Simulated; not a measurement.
# Charge state +2 of V_O (site 1) in HfO2 (P2_1/c), part 2 of 2

Wanted: the geometry of V_O (site 1) at charge +2 in HfO2 (P2_1/c), and the states that it brings. We take a cell of 48 host atoms with 1 O taken out.

Plane-wave PAW DFT, r2SCAN; relaxation and single points of a defect supercell at fixed charge in a uniform background.

So far: The structure; Geometry, r2SCAN.

### Step 3. Single point on the relaxed structure

Level of this step: plane-wave PAW DFT, r2SCAN; single point of a charged defect supercell on the structure relaxed with r2SCAN; PAW set soft_1.

The relaxed structure is kept and the sampling changed to a 2×2×2 shifted mesh. This run also reports how far each state near the gap is spread.

The sampling is now a 2×2×2 shifted mesh.

Input file qp2.point/input.yaml:

```yaml
crystal:
  checkpoint: "../qp2.relax.run"
  host: checkpoint
total_charge: 2
basis:
  ecutwfc: 500
  xc_grid: 2
hamiltonian:
  xc: r2scan
  pseudopotentials: { kind: paw, paw: { folder: soft_1 } }
kpoints:
  mp_grid: { grid: [2, 2, 2], shift: [0.5, 0.5, 0.5] }
scf:
  occupations: { method: fermi_dirac, width: 0.01 }
  max_iter: 80
output:
  forces: true
  eigenvalues: true
  charged_corrections:
    epsilon: [[5.04, 0.0, 0.14], [0.0, 5.07, 0.0], [0.14, 0.0, 4.75]]
    static_epsilon: [[20.65, 0.0, 1.35], [0.0, 18.84, 0.0], [1.35, 0.0, 15.26]]
    defect_position: [0.618025, 0.46321, 0.602813]
  eigenstates: { localisation: true }
  populations: true
  band_densities: [{ bands: [v1, v1] }, { bands: [c1, c1] }]
  write_density: true
  write_potential: true
  volumetric_format: npy
checkpoint:
  read: "../qp2.relax.run"
  write: "../qp2.point.run"
  compress: false
  write_wavefunctions: false
  write_every: 100000
```

Command:

```sh
> dft run input.yaml --threads 4 --pin off --max-ram 15073MiB --backend cpu --events-out ev --progress --plain --runs-dir out
```

Numbers of over 12 decimals in the logs are rounded to 6 here.

Log:

```text
[...]
crystal.checkpoint: the structure is that of <dir>, a `relax` run, at its step 5: its result, under r2scan at a charge of 2 e; 47 atoms read, 0 with a starting moment; crystal.structure_sha256 for this input is
[...]
Crystal: 47 atoms, lattice volume = 553.827 Å³
Basis set: ecut = 500 eV, 14069 PW (Γ), exchange–correlation on 144×128×144 points (8 copies of the dense FFT grid, shifted against one another)
Bands: 360, of which v1, the nominal top of the filled ones, is band 300 counted from 1 (299 counted from 0)
Symmetry: 1 space group operations
[...]
k-points: 4 of 8 (time reversal used)
[...]
Stability of the state it starts from, as read at its close in the unpolarized treatment: not read negative (Ritz values of 1 − χ₀K, real part plus size of imaginary part, from 1.0 to 1.1, by its mixing steps under no symmetry)
[...]
SCF iter   6: F=-269492.573376 eV  HF=-269492.573376 eV  |F-HF|=1.26e-8  |Δ(HF+E_count)|=   2.75e-8  Δρ=2.38e-6  dr2=3.13e-8  dr2_τ=2.89e-9  ethr=1.67e-11  ⟨swp⟩=9.0  Hψ=11079  notcnv=0
SCF 1 converged in 6 iterations: F = -269492.573376 eV  dr2 = 3.13e-8
[...]
SCF converged after 6 iterations
Free energy (F): -269492.573376 eV
[...]
Internal energy: -269492.573376 eV  (E = F + TS)
E sigma→0 (E₀):  -269492.573376 eV
Fermi energy:    14.303221 eV
[...]
--- Forces (eV/Å), atoms counted from 1 ---
  atom   1  Hf    -0.01651524    -0.01105344    -0.00133389
  atom   2  Hf    -0.00123637     0.00249767     0.00009803
  atom   3  Hf     0.01266765     0.00232776    -0.01966463
  [... 4 atoms left out ...]
  atom   8  Hf     0.01298357     0.01026906     0.01559443
  [... 1 atom left out ...]
  atom  10  Hf     0.01191631    -0.00496202     0.00355609
  [... 4 atoms left out ...]
  atom  15  Hf    -0.01239956     0.00004589    -0.00093922
  [... 1 atom left out ...]
  atom  17  O     -0.00535768    -0.00680961     0.00489712
  [... 2 atoms left out ...]
  atom  20  O      0.00027821    -0.00677237    -0.01028066
  [... 1 atom left out ...]
  atom  22  O     -0.00573260     0.00028980    -0.00704806
  [... 1 atom left out ...]
  atom  24  O     -0.00875477    -0.02263204    -0.00493461
  [... 7 atoms left out ...]
  atom  32  O     -0.00847099     0.00398804     0.01088516
  [... 10 atoms left out ...]
  atom  43  O     -0.00790129     0.00396078    -0.00548903
  [... 4 atoms left out ...]
  max |Σ_I F_I| component: 7.72e-4 eV/Å
[...]
F Makov-Payne    = n/a  (the rows are of the electrons' constant alone; dft place-levels tells what screens the charge)
[...]
--- Band table (eV) ---
[...]
[... further k-points left out ...]
--- Löwdin populations: 47 sites ---
  site symbol       q [e]
     0     Hf     24.4364
     1     Hf     24.4407
     2     Hf     24.4849
  [... 4 atoms left out ...]
     7     Hf     24.4888
  [... 1 atom left out ...]
     9     Hf     24.4782
  [... 4 atoms left out ...]
    14     Hf     24.4841
  [... 1 atom left out ...]
    16      O      6.7369
  [... 2 atoms left out ...]
    19      O      6.7296
  [... 1 atom left out ...]
    21      O      6.7149
  [... 1 atom left out ...]
    23      O      6.7417
  [... 7 atoms left out ...]
    31      O      6.6672
  [... 10 atoms left out ...]
    42      O      6.6907
  [... 4 atoms left out ...]
  spilling = 0.002624 (of n_electrons = 600.000000)
--- Band densities, each state counted as filled ---
  window                                       electrons  max residual (eV)  cut levels
  bands: [v1, v1]                               2.000000             1.5e-9           0
  bands: [c1, c1]                               2.000000             5.2e-5           0
```

The job ended after 98 s (4 threads of Arm Neoverse V2, shared host; peak memory 4.7 GiB; 6.4 min of CPU time).

In the SCF lines HF is the Harris–Foulkes energy and dr2 the Hartree energy of the density residual, in eV; the loop may stop once dr2 is under the threshold and the program's other checks hold. Hψ counts applications of the Hamiltonian.

Under r2SCAN at a 2×2×2 shifted mesh the largest force component on this structure is 0.02 eV/Å.

From eigenstates.tsv, first k-point; energies on the run's zero. The participation number counts the atoms that a state is spread over, of 47; bands count from 0.

```csv
spin,band,energy (eV),occupation,participation,largest share on,share
both,294,11.823,2.00,26.5,O23,0.07
both,295,11.863,2.00,29.8,O37,0.06
both,296,12.002,2.00,17.6,O41,0.13
both,297,12.059,2.00,13.8,O44,0.16
both,298,12.092,2.00,16.1,O32,0.12
both,299,12.159,2.00,9.9,O37,0.22
both,300,16.298,0.00,11.9,Hf10,0.15
both,301,17.299,0.00,32.2,Hf2,0.06
both,302,17.420,0.00,30.8,Hf4,0.06
both,303,17.655,0.00,28.8,Hf4,0.08
both,304,17.719,0.00,30.4,Hf4,0.08
```

Under r2SCAN at the first k-point of a 2×2×2 shifted mesh, the highest filled state is spread over 10 of 47 atoms, and the lowest empty one, 4.14 eV above it, is spread over 12 of 47 atoms.

Löwdin populations of the atoms near the centre, and their excess over far atoms of the same element, which can also hold differences between inequivalent host sites (the log counts sites from 0):

```csv
atom,distance from the centre (Å),electrons,excess
O24,2.22,6.742,0.065
O43,2.31,6.691,0.014
Hf15,2.35,24.484,0.037
Hf10,2.35,24.478,0.032
Hf3,2.40,24.485,0.038
Hf8,2.42,24.489,0.042
O17,2.50,6.737,0.061
O20,2.54,6.730,0.053
```

Smooth density of the highest filled band in the bc plane at fractional x = 0.618, through the centre, with atoms of Hf and O within 0.45 Å of it.

Ten steps, logarithmic in the rise over the least value, from '0' (0.00 Å⁻³) to '9' (0.10 Å⁻³), each cell a mean:
```
000000111001356652000000
000012432002467641000000
100013441002456421321000
000012320012333135641000
000001100001110268822100
110000000000001368985200
321000000000000138974112
431012100000000157642024
321012000000000134310134
100000000000000111100012
001100000000000000000000
013320000000000000000000
235420000000000000121000
345410122110010002442101
243202443211210014653001
121025774001110024531001
000146863210000012210000
000125896311221000000000
000026874213432000110000
100035542135542001210001
310022210135531002200023
210000000123210001000134
100000000011001221000122
000000000000024542000000
```
Columns run along b (8.5 Å), rows up along c (9.5 Å). Atoms in or near the plane, at fractional coordinates: Hf at (0.49, 0.35), Hf at (0.99, 0.87), Hf at (0.22, 0.66), Hf at (0.75, 0.16), O at (0.28, 0.91), O at (0.79, 0.40), O at (0.96, 0.10), O at (0.29, 0.30), O at (0.76, 0.78).

Smooth density of the lowest empty band in the bc plane at fractional x = 0.618, through the centre, with atoms of Hf and O within 0.45 Å of it.

Values in Å⁻³, 13 rows by 16 columns, each cell a mean:
```
0.00 0.00 0.00 0.00 0.00 0.00 0.00 0.00 0.00 0.00 0.00 0.00 0.00 0.00 0.00 0.00
0.00 0.00 0.00 0.00 0.00 0.00 0.00 0.00 0.00 0.00 0.00 0.00 0.00 0.01 0.01 0.00
0.00 0.00 0.00 0.00 0.00 0.00 0.00 0.01 0.01 0.01 0.00 0.02 0.03 0.03 0.01 0.00
0.00 0.01 0.05 0.04 0.01 0.01 0.03 0.05 0.05 0.03 0.01 0.06 0.01 0.00 0.00 0.00
0.00 0.02 0.05 0.03 0.03 0.09 0.10 0.11 0.10 0.05 0.01 0.00 0.00 0.00 0.00 0.00
0.00 0.00 0.00 0.01 0.06 0.10 0.11 0.12 0.10 0.05 0.01 0.00 0.00 0.00 0.00 0.00
0.00 0.00 0.00 0.01 0.02 0.05 0.07 0.09 0.07 0.02 0.00 0.00 0.00 0.00 0.00 0.00
0.00 0.00 0.00 0.00 0.00 0.01 0.02 0.02 0.02 0.01 0.00 0.00 0.00 0.00 0.00 0.00
0.00 0.00 0.00 0.00 0.00 0.00 0.00 0.01 0.04 0.02 0.00 0.00 0.00 0.00 0.00 0.00
0.00 0.00 0.00 0.00 0.00 0.00 0.00 0.01 0.02 0.00 0.00 0.00 0.00 0.00 0.00 0.00
0.00 0.00 0.00 0.00 0.00 0.00 0.00 0.00 0.00 0.00 0.00 0.00 0.00 0.00 0.00 0.00
0.00 0.00 0.00 0.00 0.00 0.00 0.00 0.00 0.00 0.00 0.00 0.00 0.00 0.00 0.00 0.00
0.00 0.00 0.00 0.00 0.00 0.00 0.00 0.00 0.00 0.00 0.00 0.00 0.00 0.00 0.00 0.00
```
Columns run along b (8.5 Å), rows up along c (9.5 Å). Atoms in or near the plane, at fractional coordinates: Hf at (0.49, 0.35), Hf at (0.99, 0.87), Hf at (0.22, 0.66), Hf at (0.75, 0.16), O at (0.28, 0.91), O at (0.79, 0.40), O at (0.96, 0.10), O at (0.29, 0.30), O at (0.76, 0.78).

Valence density in the bc plane at fractional x = 0.618, through the centre, with atoms of Hf and O within 0.45 Å of it. It is the smooth field of the valence electrons, not physical close to the nuclei.

Values in e/Å³, 13 rows by 16 columns, each cell a mean:
```
 9  4  0  1  3  2  0  0  0  0  0  0  0  0  0  2
22  4  1  3  5  2  0  0  0  0  0  0  0  0  1 11
 1  0  0  1  1  0  0  0  0  0  0  2  3  1  0  2
 1  0  1  9  7  1  0  0  0  0  1  3  2  0  0  0
 0  1  8 35 12  1  0  0  0  0  0  0  0  0  0  0
 0  0  2  3  1  0  0  0  0  0  0  0  0  0  0  0
 0  0  0  0  0  0  0  0  0  0  0  0  0  1  0  0
 0  0  0  0  0  0  0  4 13  5  1  2  5  3  0  0
 0  0  0  1  2  1  1  9 15  3  0  2  3  1  0  0
 0  0  0  2  4  1  0  1  1  0  0  1  1  1  0  0
 1  0  0  0  0  0  0  0  1  0  1 16 26  3  1  1
 3  0  0  0  0  0  0  0  0  0  2 15 11  1  2  6
 1  0  0  0  0  0  0  0  0  0  0  1  0  0  1  2
```
Columns run along b (8.5 Å), rows up along c (9.5 Å). Atoms in or near the plane, at fractional coordinates: Hf at (0.49, 0.35), Hf at (0.99, 0.87), Hf at (0.22, 0.66), Hf at (0.75, 0.16), O at (0.28, 0.91), O at (0.79, 0.40), O at (0.96, 0.10), O at (0.29, 0.30), O at (0.76, 0.78).

From the caveats of place-levels on the r2SCAN run of this state at a 2×2×2 shifted mesh, each cut to its opening words:

- charge +2: it parts from the run that its charge is read beside by 2 carriers, of which the mean alone is read, by its potential at epsilon [[5.04, 0, 0.14], [0, 5.07, [...]
- charge +2: its alignment with the host at atomic sites is doubtful: the mean over the far sites moves by -0.0722 eV from their farther parts to their nearer, more than [...]
- charge +2: its displacements don't fall off away from the defect: farther atoms stand 0.043 Å off the host's places

### Step 4. Summary of results

```json
{
  "charge": "+2",
  "total moment": "none, the run has no spin polarisation",
  "energy gained in the first finished relaxation of this state as set up": "3.40 eV, from the randomly displaced start",
  "largest displacement from the ideal sites": "0.35 Å",
  "atoms nearest to the centre": "O 2.22, O 2.31, Hf 2.35, Hf 2.35, Hf 2.40, Hf 2.42 Å",
  "correction by place-levels, image charge and alignment (r2SCAN)": "0.07 eV",
  "highest filled state at the first k-point": "spread over 10 of 47 atoms",
  "lowest empty state at the first k-point": "4.14 eV above it, spread over 12 of 47 atoms"
}
```

In words: At charge +2 the cell relaxes by 3.40 eV from its start (a figure that depends in part on that start) in its first finished relaxation; after the last one (r2SCAN) atoms stand up to 0.35 Å from the ideal sites; at the first k-point the highest filled state is spread over 10 of 47 atoms and the lowest empty one lies 4.14 eV above it. place-levels (r2SCAN) holds charge +2 at 0 μB, and puts (+2/+1) at 2.58 eV above the valence top, with a gap of 4.60 eV. The energy fell by 3.397 eV from the randomly displaced start; against the sites as typed, O24 ends farthest off, by 0.35 Å, once the mean shift is taken out. Against a neutral run at the same places, place-levels reads the difference in charge as narrow (1.15 Å where it is widest against the cell, wide from 1.17 Å); the carrier so read can be that of either run. Limits: the images are only 8.5 Å apart; r2SCAN makes the gap too small and tends to spread out bound carriers; spin–orbit coupling, which can matter with heavy atoms, is left out.

[Logs are printed without paths, hosts, clocks, repeated set-up lines and the standing remarks that a program may print on its own settings, such as how far it seeks lower states.]

[Hosts, paths, dates, database ids (printed as entryN), source tags and the programs' standing remarks are cut or masked in the printed files.]

[A defect's name tells the site on which it was built; relaxed atoms can leave that site.]

[For some hosts the program warned that the k-mesh of the response run may be too coarse for force constants and the static dielectric constant; such warnings are not shown here.]
